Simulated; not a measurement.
## Predicting a coupling of RbVF3 from a short series in U

One exchange coupling of RbVF3 was computed for several values of U. Fit a simple law to all rows but one, and predict the row left out.

Method: PBEsol with U = 3.2 eV on V d; plane-wave spin-polarised DFT, collinear, PAW, exchange couplings from one run's states; PAW set soft_1.

### 1. The starting structure

It takes space group Pm-3m (No. 221, cubic). Conventional cell: a = 4.182 Å, b = 4.182 Å, c = 4.182 Å, α = 90.00°, β = 90.00°, γ = 90.00°. Nearest to Rb lie 12 F at 2.96 Å. Nearest to V lie 6 F at 2.09 Å. Nearest to F lie 2 V at 2.09 Å and 4 Rb at 2.96 Å. Farther neighbours and most contacts between anions are not listed.

As a file:

```cif
data_structure
_symmetry_space_group_name_H-M 'Pm-3m'
_symmetry_Int_Tables_number 221
_cell_length_a 4.1820
_cell_length_b 4.1820
_cell_length_c 4.1820
_cell_angle_alpha 90.000
_cell_angle_beta 90.000
_cell_angle_gamma 90.000
_cell_volume 73.14
loop_
_atom_site_label
_atom_site_type_symbol
_atom_site_symmetry_multiplicity
_atom_site_Wyckoff_symbol
_atom_site_fract_x
_atom_site_fract_y
_atom_site_fract_z
_atom_site_occupancy
Rb1 Rb 1 a 0.00000 0.00000 0.00000 1
V1 V 1 b 0.50000 0.50000 0.50000 1
F1 F 3 c 0.50000 0.50000 0.00000 1
```

### 2. The reference run

input.yaml reads:

```yaml
crystal:
  lattice:
    - [8.364, 0.0, 0.0]
    - [4.182, 4.182, 0.0]
    - [4.182, 0.0, 4.182]
  atoms:
    - { symbol: Rb, position: [0.0, 0.0, 0.0] }
    - { symbol: Rb, position: [0.5, 0.0, 0.0] }
    - { symbol: V, position: [0.75, 0.5, 0.5], spin: 2.2 }
    - { symbol: V, position: [0.25, 0.5, 0.5], spin: -2.2 }
    - { symbol: F, position: [0.0, 0.5, 0.0] }
    - { symbol: F, position: [0.5, 0.5, 0.0] }
    - { symbol: F, position: [0.5, 0.5, 0.5] }
    - { symbol: F, position: [0.0, 0.5, 0.5] }
    - { symbol: F, position: [0.0, 0.0, 0.5] }
    - { symbol: F, position: [0.5, 0.0, 0.5] }
magnetization:
  spin_polarized: true
kpoints:
  mp_grid: { grid: [4, 8, 8] }
  band_path:
    path:
      - [0.0, 0.0, 0.0]
      - [0.0, 0.5, 0.0]
      - [0.25, 0.625, 0.25]
      - [0.75, 0.75, 0.375]
      - [0.0, 0.0, 0.0]
      - [0.5, 0.5, 0.5]
      - [0.5, 0.75, 0.25]
    npoints: 11
hamiltonian:
  xc: pbesol
  hubbard:
    sites: [{ species: V, l: d, u_eff: 3.2, starting_ns: occupation_matrices }]
    projectors: ortho-atomic
  pseudopotentials: { kind: paw, paw: { folder: soft_1 }, xc_functional: pbe }
scf:
  occupations: { method: fermi_dirac, width: 0.05 }
  lower_state_search: "off"
output:
  write_bands: true
  eigenstates:
    nscf_kmesh: { grid: [4, 8, 8] }
    top_band: c86
    exchange_couplings: { magnetic: [{ species: V }] }
checkpoint:
  read: ground.run
```

Run with:

```bash
dft run input.yaml --threads 4 --pin off --max-ram 8192MiB --backend cpu --events-out ev --progress --plain --runs-dir out
```

Numbers of over 12 decimals in the logs are rounded to 6 here.

Log:

```text
[...]
k-point 1 ↑: bands = [... 39 lower, 3.4453, 7.0685, 7.1010, 7.1010, 10.7951, 11.3927, 11.5061, 12.7689, ... 9 higher]
  k-point 2 ↑: bands = [... 39 lower, 3.4393, 7.0766, 7.1766, 7.1766, 11.3638, 11.4074, 11.7857, 12.7701, ... 9 higher]
  k-point 18 ↓: bands = [... 39 lower, 3.1791, 7.1717, 7.1913, 7.1913, 11.7868, 11.7868, 12.7259, 12.7461, ... 9 higher]
Occupation matrices written to <dir>
[key lines of the parts left out:]
SCF converged after 13 iterations
Magnetization: 0.0000 μB (43.0000 up, 43.0000 down)
Free energy (F): -17014.788003 eV
Fermi energy:    9.028710 eV
```

It took 1.9 min on 4 threads of Intel Xeon Platinum 8488C (Sapphire Rapids), shared host; peak memory 2.2 GiB.

The state is antiferromagnetic, the couplings are taken by the formula for constrained moments, and E = −Σ J_ij e_i·e_j over ordered pairs of unit vectors. The series follows the V–V pairs at 4.18 Å that are the strongest in this run. The other runs read the same saved state with another U_eff and converge it again.

### 3. The series

| U (eV) | J (meV) | mean-field temperature (K) | largest moment (μB) | cheapest rotation on the mesh | gap |
| --- | --- | --- | --- | --- | --- |
| 0 | -5.745 | 271 | 2.19 | not negative | open |
| 1.6 | -3.827 | 179 | 2.23 | not negative | open |
| 2.4 | -3.239 | 151 | 2.24 | not negative | open |
| 3.2 | -2.789 | 130 | 2.25 | not negative | open |
| 4 | ? | ? | ? | ? | ? |
| 4.8 | -2.146 | 100.0 | 2.26 | not negative | open |

The cheapest rotation is the lowest energy of a small turn of the moments; a negative one marks a state that is not the lowest by its couplings. Wanted: J at U = 4 eV.

### 4. The fit

As a first guess: antiferromagnetic exchange by virtual hops, direct or through an anion, goes as t²/(U + Δ) in its simplest form, with a hopping t and an offset Δ that U does not change. Then 1/|J| is a straight line in U: 1/|J| = a + b U.

| x = U | y = 1/\|J\| | x − x̄ | y − ȳ | fit |
| --- | --- | --- | --- | --- |
| 0 | 0.1741 | -2.4 | -0.140 | 0.1678 |
| 1.6 | 0.2613 | -0.800 | -0.0524 | 0.2651 |
| 2.4 | 0.3087 | 0 | -0.00499 | 0.3137 |
| 3.2 | 0.3586 | 0.800 | 0.0448 | 0.3624 |
| 4.8 | 0.4660 | 2.4 | 0.152 | 0.4597 |

With x̄ = 2.4 and ȳ = 0.3137, least squares gives b = Σ(x − x̄)(y − ȳ)/Σ(x − x̄)² = 0.06081 and a = ȳ − b x̄ = 0.1678. At x = 4 the line gives y = 0.4110, so J = -2.43 meV.

### 5. What came out

```yaml
j_predicted_by_the_fit: -2.43 meV
j_of_the_withheld_run: -2.43 meV
mean_field_temperature_of_the_withheld_run: 113 K
largest_moment_of_the_withheld_run: 2.25 μB
its_cheapest_rotation_and_gap: not negative, open
```

In words: The fit predicts -2.43 meV, and the withheld run gave -2.43 meV: a miss of under 1 %. The line holds the rows used within 4 % of J. The ratio a/b = 2.8 eV is the offset Δ of this form, an effective number.

**Limits.** Temperatures are mean-field values for classical spins, which lie above the model's own transition. Against total energies, these couplings put the other orders at 11 meV («antiferro q=(0,1/2,1/2) +−», self-consistent 11), 22 meV («antiferro q=(0,0,1/2) +−», self-consistent 22) and 33 meV («ferro +», self-consistent 33) a magnetic atom above «antiferro q=(1/2,1/2,1/2) +−» (free energies at a smearing of 0.05 eV; pairs out to 10.2 Å, the last 1 Å of which moves the sums by up to 0.0025 meV; q in fractions of the reciprocal vectors of the smallest cell). The cell is a database entry; whether it is the phase that this substance takes at low temperature was not checked, so the results belong to this structure alone. The program's own search for lower states was off in the run that this rests on.

[Logs and program files are shortened in this print: banners, set-up blocks, solver, clock and traceback lines can be left out without a mark of their own.]

[Logs are printed without paths, hosts, clocks, repeated set-up lines and the standing remarks that a program may print on its own settings, such as how far it seeks lower states.]

[Hosts, paths, dates, database ids (printed as entryN), source tags and the programs' standing remarks are cut or masked in the printed files.]

[Where a cell is said to come from a database of computed structures, the database is the Materials Project.]
